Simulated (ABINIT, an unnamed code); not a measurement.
An input for ABINIT 10.8.3 (K2NaAlH6 (Fm-3m)):

```
acell 3*1.0 Angstrom
rprim 
  0.000000000000 4.014033150000 4.014033150000
  4.014033150000 0.000000000000 4.014033150000
  4.014033150000 4.014033150000 0.000000000000
ntypat 4
znucl 19 11 13 1
natom 10
typat 1 1 2 3 4 4 4 4 4 4
xred 
  0.250000000000 0.250000000000 0.250000000000
  0.750000000000 0.750000000000 0.750000000000
  0.500000000000 0.500000000000 0.500000000000
  0.000000000000 0.000000000000 0.000000000000
  0.219525020000 0.780474980000 0.219525020000
  0.219525020000 0.780474980000 0.780474980000
  0.780474980000 0.219525020000 0.780474980000
  0.780474980000 0.219525020000 0.219525020000
  0.780474980000 0.780474980000 0.219525020000
  0.219525020000 0.219525020000 0.780474980000
pp_dirpath "pseudos"
pseudos "K.upf, Na.upf, Al.upf, H.upf"
ecut 38
ngkpt 4 4 4
nshiftk 1
shiftk 0.11 0.21 0.31
kptopt 3
chksymbreak 0
istwfk *1
occopt 1
irdwfk 1
optdriver 99
bs_calctype 1
mbpt_sciss 2.116 eV
bs_loband 14
nband 26
bs_exchange_term 1
bs_coulomb_term 21
bs_coupling 0
bs_algorithm 2
bs_freq_mesh 0 11 0.1 eV
zcut 0.15 eV
ecuteps 3
ecutwfn 19
inclvkb 2
mdf_epsinf 3.44
irdden 1
bs_haydock_niter 300
bs_haydock_tol -0.02 0
indata_prefix "in"
outdata_prefix "out"
tmpdata_prefix "tmp"
```

```sh
OMP_NUM_THREADS=1 mpirun -n 4 abinit run.abi > log
```

How long will it take on 4 MPI ranks of Arm Neoverse N1, shared host, and how much memory?

It took 9.9 min; on shared hardware allow 5 min to 20 min. Peak host memory was 2.3 GiB.

The kernel grows as the square of the matrix size, and full diagonalisation as its cube.

[Paths, hosts, dates, memory and timing lines, banners, echoed tables and standing remarks are left out of the program output.]

[Logs are printed without paths, hosts, clocks, repeated set-up lines and the standing remarks that a program may print on its own settings, such as how far it seeks lower states.]

[Runs of the session that timed out or met a known fault of the program may be left out.]

[Hosts, paths, dates, database ids (printed as entryN), source tags and the programs' standing remarks are cut or masked in the printed files.]

[G0W0 gaps are taken among the corrected bands and points alone; a level outside them can change the order at an edge.]

[Where the unnamed code stands beside ABINIT at settings called matched, ABINIT's density can come from a denser mesh and the files from another edition; pairs whose starting gaps differed by over 0.03 eV were left out, so agreement reads better than it is.]
